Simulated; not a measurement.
# AgCl (Fm-3m): the gap up the ladder of methods, part 2 of 2

What gap does each level of theory give for AgCl (Fm-3m), and in what time?

Density functionals, hybrids and G0W0, plane waves, PAW. Known limits of the many-body steps: finite bands, screening cutoff and k mesh; no spin-orbit coupling in G0W0; d shells not analysed.

So far. Step 6 (PBE0 on the 4×4×4 mesh): Over mesh and listed points the gap is 3.134 eV, from k = (0.500, 0.500, 0.500) to k = Γ. The least direct gap found is 5.168 eV, at k = (0.037, 0.037, 0.075). PBE0 against HSE06: 3.134 − 2.429 = +0.705 eV, with the same mesh, files and cutoff, and both edges at the same k points. Step 7 (DDH-PBE0 on the 4×4×4 mesh): Over mesh and listed points the gap is 2.677 eV, from k = (0.500, 0.500, 0.500) to k = Γ. The least direct gap found is 4.712 eV, at k = (0.037, 0.037, 0.075).

In doubt: one-shot GW on d or f shells is unsure (steps 8, 9, 10), so the values of those runs are not to be relied on; masses and optical values from hybrid runs of this build are listed as unsure (step 9), which bears on the screening that GW takes from such a start.

## 8. G0W0@PBE, 6×6×6 mesh, 281 empty bands, screening to 200 eV

G0W0 replaces the xc potential by a self-energy built once from the orbitals of the start. Levels are corrected in the window of bands that the input names, at points of the mesh.

This step: G0W0 on PBE, plane waves, PAW.

Input file input.yaml:

```yaml
crystal:
  lattice:
    - [0.0, 2.7985, 2.7985]
    - [2.7985, 0.0, 2.7985]
    - [2.7985, 2.7985, 0.0]
  atoms:
    - { symbol: Ag, position: [0.0, 0.0, 0.0] }
    - { symbol: Cl, position: [0.5, 0.5, 0.5] }
kpoints:
  mp_grid: { grid: [6, 6, 6] }
hamiltonian:
  xc: pbe
scf:
  occupations: { method: fixed }
gw:
  n_empty_bands: 281
  ecut_chi: 200.0
  qp_bands: [v2, c2]
  qp_kpoints: band_edges
  screening: { model: contour_deformation }
```

Started as:

```bash
dft run input.yaml --threads 3 --pin off --max-ram 92160MiB --backend cuda --events-out ev --progress --plain --runs-dir out --devices 1 --max-vram 13GiB  # rebuilt from the run's record
```

Numbers of over 12 decimals in the logs are rounded to 6 here.

Log:

```text
GPUs: using 1 of 1 available (devices: 1).
[...]
GPU FFT provider: cuFFT
GPU libraries: cuBLAS 13.8.2, cuFFT 12.4.0, cuSOLVER 12.3.4
Crystal: 2 atoms, lattice volume = 43.833 Å³
Basis set: ecut = 420 eV, 869 PW (Γ)
Bands: 17, of which v1, the nominal top of the filled ones, is band 13 counted from 1 (12 counted from 0)
Symmetry: 48 space group operations
[...]
k-points: 16 of 216
[...]
1    15     16.4992    -6.6795    -4.7231   -11.7448  0.7806    16.8429    16.8414  root
[...]
12    12      5.7654   -35.4541     5.5248   -28.6759  0.7309     4.4654     4.5119  root
    12    13      5.8327   -35.5138     5.6161   -28.6953  0.7212     4.5810     4.6303  root
    12    14     10.0686    -7.5201    -4.4354   -12.3420  0.8069    10.4567    10.4550  root
    12    15     15.6542    -8.7193    -4.0188   -13.0718  0.7967    15.9896    15.9879  root
[key lines of the parts left out:]
SCF converged after 6 iterations
Free energy (F): -8670.897795 eV
Fermi energy:    7.647295 eV
```

Wall time 42 s (1 × NVIDIA H100 80GB HBM3 (shared by 6 runs) with 3 threads of AMD EPYC 7R13 (Zen 3), shared host); peak memory 1.4 GiB.

This step gave:

* bands summed: 294
* RPA ε∞ on this mesh (eigenvalues): 4.855, 4.855, 4.855
* plane waves in the screening matrix: 283
* G0W0 gap over the corrected points: 2.118 eV
* k of the valence top: 0, 0, -0.5
* k of the conduction bottom: 0, 0, 0
* starting gap on the mesh: 0.9197 eV
* Z at the valence top: 0.7566
* Z at the conduction bottom: 0.8101
* least direct G0W0 gap over the corrected points: 4.325 eV

Over 9 of 16 irreducible mesh points the G0W0 gap is 2.118 eV, from k = (0.000, 0.000, -0.500) to k = Γ. The PBE gap of this run on the mesh is 0.920 eV. The two states that bound the G0W0 gap lie that far apart at the start, so the correction of the gap is 2.118 − 0.920 = +1.198 eV.

## 9. G0W0@HSE06, 6×6×6 mesh, 130 empty bands, screening to 120 eV

This step: G0W0 on HSE06, plane waves, PAW.

input.yaml, as its differences from that of step 8:

```diff
@@ -11,3 +11,3 @@
 hamiltonian:
-  xc: pbe
+  xc: hse06
 scf:
@@ -15,4 +15,4 @@
 gw:
-  n_empty_bands: 281
-  ecut_chi: 200.0
+  n_empty_bands: 130
+  ecut_chi: 120
   qp_bands: [v2, c2]
```

Log:

```text
GPUs: using 1 of 1 available (devices: 1).
[...]
GPU FFT provider: cuFFT
GPU libraries: cuBLAS 13.8.2, cuFFT 12.4.0, cuSOLVER 12.3.4
Crystal: 2 atoms, lattice volume = 43.833 Å³
Basis set: ecut = 420 eV, 869 PW (Γ)
Bands: 17, of which v1, the nominal top of the filled ones, is band 13 counted from 1 (12 counted from 0)
Symmetry: 48 space group operations
[...]
k-points: 16 of 216
[...]
1    14     10.1362    -8.4378    -3.7620   -12.4369  0.8360    10.3736    10.3731  root
     1    15     17.0544    -6.2991    -4.2291   -10.7911  0.8189    17.3182    17.3174  root
[...]
12    12      4.3081   -35.5698     4.8034   -30.4452  0.7806     3.9854     3.9869  root
    12    13      4.3622   -35.7469     4.9020   -30.5687  0.7749     4.0848     4.0860  root
    12    14     10.6851    -7.1580    -4.1244   -11.5925  0.8401    10.9960    10.9952  root
    12    15     16.0240    -8.0767    -3.6783   -12.0923  0.8324    16.3625    16.3613  root
[key lines of the parts left out:]
Free energy (F): -8675.064230 eV
Fermi energy:    6.611718 eV
```

Run time: 42 s. Hardware: 1 × NVIDIA H100 80GB HBM3 (shared by 6 runs) with 3 threads; peak memory 1.4 GiB; 56 s of CPU time.

Numbers from this step:

* bands summed: 143
* RPA ε∞ on this mesh (eigenvalues): 3.651, 3.651, 3.651
* plane waves in the screening matrix: 137
* G0W0 gap over the corrected points: 2.855 eV
* k of the valence top: 0, 0, -0.5
* k of the conduction bottom: 0, 0, 0
* starting gap on the mesh: 2.423 eV
* Z at the valence top: 0.7992
* Z at the conduction bottom: 0.8430
* least direct G0W0 gap over the corrected points: 5.109 eV

Over 10 of 16 irreducible mesh points the G0W0 gap is 2.855 eV, from k = (0.000, 0.000, -0.500) to k = Γ. The HSE06 gap of this run on the mesh is 2.423 eV. The two states that bound the G0W0 gap lie that far apart at the start, so the correction of the gap is 2.855 − 2.423 = +0.432 eV. G0W0@HSE06 against G0W0@PBE with 143 bands (a further run, in the table below): 2.855 − 2.073 = +0.782 eV, with the same mesh, files and cutoffs, and both edges at the same k points.

## 10. G0W0@LDA, 6×6×6 mesh, 130 empty bands, screening to 120 eV

This step: G0W0 on LDA, plane waves, PAW.

input.yaml, as its differences from that of step 9:

```diff
@@ -11,3 +11,3 @@
 hamiltonian:
-  xc: hse06
+  xc: lda
 scf:
```

Log:

```text
GPUs: using 1 of 1 available (devices: 1).
[...]
GPU FFT provider: cuFFT
GPU libraries: cuBLAS 13.8.2, cuFFT 12.4.0, cuSOLVER 12.3.4
Crystal: 2 atoms, lattice volume = 43.833 Å³
Basis set: ecut = 420 eV, 869 PW (Γ)
Bands: 17, of which v1, the nominal top of the filled ones, is band 13 counted from 1 (12 counted from 0)
Symmetry: 48 space group operations
[...]
k-points: 16 of 216
[...]
1    15     15.9641    -6.7500    -4.8123   -12.2871  0.7766    16.6935    16.6888  root
[...]
12    12      5.3997   -35.3191     5.6122   -28.7530  0.7231     4.4176     4.4458  root
    12    13      5.4591   -35.3663     5.7051   -28.7642  0.7126     4.5332     4.5620  root
    12    14      9.4605    -7.6726    -4.4328   -12.9601  0.8022    10.3245    10.3152  root
    12    15     15.1518    -8.9018    -4.0838   -13.6632  0.7908    15.8369    15.8294  root
[key lines of the parts left out:]
SCF converged after 6 iterations
Free energy (F): -8502.799436 eV
Fermi energy:    7.335459 eV
```

Wall time 21 s (1 × NVIDIA H100 80GB HBM3 (shared by 6 runs) with 3 threads); peak memory 1.1 GiB.

This step gave:

* bands summed: 143
* RPA ε∞ on this mesh (eigenvalues): 5.345, 5.345, 5.345
* plane waves in the screening matrix: 137
* G0W0 gap over the corrected points: 1.983 eV
* k of the valence top: 0, 0, -0.5
* k of the conduction bottom: 0, 0, 0
* starting gap on the mesh: 0.6199 eV
* Z at the valence top: 0.7523
* Z at the conduction bottom: 0.8051
* least direct G0W0 gap over the corrected points: 4.133 eV

Over 9 of 16 irreducible mesh points the G0W0 gap is 1.983 eV, from k = (0.000, 0.000, -0.500) to k = Γ. The LDA gap of this run on the mesh is 0.620 eV. The two states that bound the G0W0 gap lie that far apart at the start, so the correction of the gap is 1.983 − 0.620 = +1.363 eV. G0W0@LDA against G0W0@HSE06 with 143 bands: 1.983 − 2.855 = −0.872 eV, with the same mesh, files and cutoffs, and both edges at the same k points.

## 11. All levels together

Each gap is the least one over the points named; times are wall times on shared hosts, not benchmarks. A G0W0 time includes the run's own self-consistent start. Runs with listed points see these and the mesh alone, so an edge that moves elsewhere is missed. Rows marked * are further runs, not shown as steps, whose inputs differ from the G0W0 step on the same start in the columns given; solver thresholds can differ too. Symmetry makes (0.500, 0.500, 0.500) and (0.000, 0.000, -0.500) one point.

```
     level   mesh       files, cutoff  bands summed, screening                            points  gap (eV)             valence top  conduction bottom  least direct gap (eV)   time
       LDA  8×8×8  soft_2 PAW, 420 eV                        -            mesh and listed points     0.620   (0.500, 0.500, 0.500)                  Γ                  2.654  5.9 s
       PBE  8×8×8  soft_2 PAW, 420 eV                        -                     mesh and path     0.920   (0.500, 0.500, 0.500)                  Γ                  2.919  8.3 s
   PBE+SOC  8×8×8  soft_2 PAW, 420 eV                        -            mesh and listed points     0.878   (0.500, 0.500, 0.500)                  Γ                  2.868   13 s
     HSE06  4×4×4  soft_2 PAW, 420 eV                        -            mesh and listed points     2.429   (0.500, 0.500, 0.500)                  Γ                  4.454   15 s
      PBE0  4×4×4  soft_2 PAW, 420 eV                        -            mesh and listed points     3.134   (0.500, 0.500, 0.500)                  Γ                  5.168   14 s
  DDH-PBE0  4×4×4  soft_2 PAW, 420 eV                        -            mesh and listed points     2.677   (0.500, 0.500, 0.500)                  Γ                  4.712   22 s
 G0W0@PBE*  6×6×6  soft_2 PAW, 420 eV                59, 60 eV   9 of 16 irreducible mesh points     1.970  (0.000, 0.000, -0.500)                  Γ                  4.166   13 s
 G0W0@PBE*  6×6×6  soft_2 PAW, 420 eV              143, 120 eV   9 of 16 irreducible mesh points     2.073  (0.000, 0.000, -0.500)                  Γ                  4.251   19 s
  G0W0@PBE  6×6×6  soft_2 PAW, 420 eV              294, 200 eV   9 of 16 irreducible mesh points     2.118  (0.000, 0.000, -0.500)                  Γ                  4.325   42 s
 G0W0@PBE*  4×4×4  soft_2 PAW, 420 eV              143, 120 eV    6 of 8 irreducible mesh points     2.073  (0.000, 0.000, -0.500)                  Γ                  4.254  7.7 s
G0W0@HSE06  6×6×6  soft_2 PAW, 420 eV              143, 120 eV  10 of 16 irreducible mesh points     2.855  (0.000, 0.000, -0.500)                  Γ                  5.109   42 s
  G0W0@LDA  6×6×6  soft_2 PAW, 420 eV              143, 120 eV   9 of 16 irreducible mesh points     1.983  (0.000, 0.000, -0.500)                  Γ                  4.133   21 s
```

## 12. What came out

* LDA, over mesh and listed points: 0.620 eV
* PBE, over mesh and path: 0.920 eV
* PBE+SOC, over mesh and listed points: 0.878 eV
* HSE06, over mesh and listed points: 2.429 eV
* PBE0, over mesh and listed points: 3.134 eV
* DDH-PBE0, over mesh and listed points: 2.677 eV
* G0W0@PBE (294 bands, 6×6×6), over 9 of 16 irreducible mesh points: 2.118 eV
* G0W0@HSE06, over 10 of 16 irreducible mesh points: 2.855 eV
* G0W0@LDA, over 9 of 16 irreducible mesh points: 1.983 eV
* known limits: finite bands, screening cutoff and k mesh; no spin-orbit coupling in G0W0; d shells not analysed

What this shows: The rows run from 0.620 eV (LDA) to 3.134 eV (PBE0). They differ in mesh, bands and screening cutoff of G0W0 and the points over which the gap was sought as well as in level, so only pairs that share these are like for like. PBE against LDA: 0.920 − 0.620 = +0.300 eV, with the same mesh, files and cutoff, and both edges at the same k points. PBE+SOC against PBE: 0.878 − 0.920 = −0.042 eV, with the same mesh, set of files (read in its fully relativistic form for the spin-orbit run) and cutoff, and both edges at the same k points. The spin-orbit run sees mesh and listed points alone, so its gap is an upper bound: the coupling can move an edge off these points, and the change over the zone, its sign included where it is small, is not known. PBE0 against HSE06: 3.134 − 2.429 = +0.705 eV, with the same mesh, files and cutoff, and both edges at the same k points. DDH-PBE0 against PBE0: 2.677 − 3.134 = −0.457 eV, with the same mesh, files and cutoff, and both edges at the same k points. G0W0@HSE06 against G0W0@PBE with 143 bands: 2.855 − 2.073 = +0.782 eV, with the same mesh, files and cutoffs, and both edges at the same k points. G0W0@LDA against G0W0@HSE06 with 143 bands: 1.983 − 2.855 = −0.872 eV, with the same mesh, files and cutoffs, and both edges at the same k points. The dielectric-dependent hybrid took 0.200 of exact exchange, against 0.25 in PBE0. G0W0@PBE (294 bands, 6×6×6) moves the gap of its own start on the mesh by 2.118 − 0.920 = +1.198 eV, between the same two levels. Both edges that PBE shows over mesh and path lie at k points where levels were corrected. Levels at other points were not corrected, so a lower G0W0 gap elsewhere in the zone is not ruled out. G0W0@HSE06 moves the gap of its own start on the mesh by 2.855 − 2.423 = +0.432 eV, between the same two levels. Both edges that HSE06 shows over mesh and listed points lie at k points where levels were corrected. Levels at other points were not corrected, so a lower G0W0 gap elsewhere in the zone is not ruled out. G0W0@LDA moves the gap of its own start on the mesh by 1.983 − 0.620 = +1.363 eV, between the same two levels. Both edges that LDA shows over mesh and listed points lie at k points where levels were corrected. Levels at other points were not corrected, so a lower G0W0 gap elsewhere in the zone is not ruled out. What spin-orbit coupling does to the G0W0 levels was not computed, so no sum with the G0W0 gap is formed. For G0W0@PBE: from 59 bands and 60 eV to 294 bands and 200 eV the gap moves by 2.118 − 1.970 = +0.148 eV (rung by rung 1.970, 2.073, 2.118 eV); bands and screening cutoff rise together, so their parts are not told apart. A line in one over the bands through the two highest rungs gives 2.118 + (2.118 − 2.073) × 143 / (294 − 143) = 2.161 eV, and through the pair below 2.073 + (2.073 − 1.970) × 59 / (143 − 59) = 2.145 eV. The two agree within 0.03 eV and the same two states bound the gap in each rung, so 2.161 eV is taken as an estimate of the limit on this mesh. The other G0W0 rows are shown at one basis each (143 bands), so their distance from the limit is not known here. With the 4×4×4 mesh in place of the 6×6×6 mesh and all else as in the G0W0@PBE row with 143 bands, the gap differs by 2.073 − 2.073 = +0.000 eV, and that of the start by 0.917 − 0.920 = −0.003 eV. The G0W0 runs are scalar-relativistic. One-shot GW is known to converge slowly in bands for compounds with shallow d shells. The cell holds Ag; the filling of the d shell and its place against the gap were not analysed here. G0W0@PBE runs of this series with other atomic data on the same mesh, not shown as steps, give 2.105 eV (hard PAW, 660 eV, 143 bands, screening to 120 eV; the table's row with the same empty bands and screening cutoff has 2.073 eV); where bands and cutoffs differ too, the part of the files is not isolated.

[Paths, hosts, dates, memory and timing lines, banners, echoed tables and standing remarks are left out of the program output.]

[Logs are printed without paths, hosts, clocks, repeated set-up lines and the standing remarks that a program may print on its own settings, such as how far it seeks lower states.]

[Runs of the session that timed out or met a known fault of the program may be left out.]

[Cells called generated may have been cut or substituted from an entry of the Crystallography Open Database or the Materials Project.]

[Hosts, paths, dates, database ids (printed as entryN), source tags and the programs' standing remarks are cut or masked in the printed files.]

[Where an RPA ε∞ is given, it is that of the G0W0 mesh and is not shown converged in it. Names of k-points follow the symmetry that the program found, which can be lower than the space group named. Band edges on a path are those of the sampled points; other points can move an edge, and change direct to indirect where valleys lie close.]

[Hybrid gaps are those of their k-mesh and are not shown converged in it.]
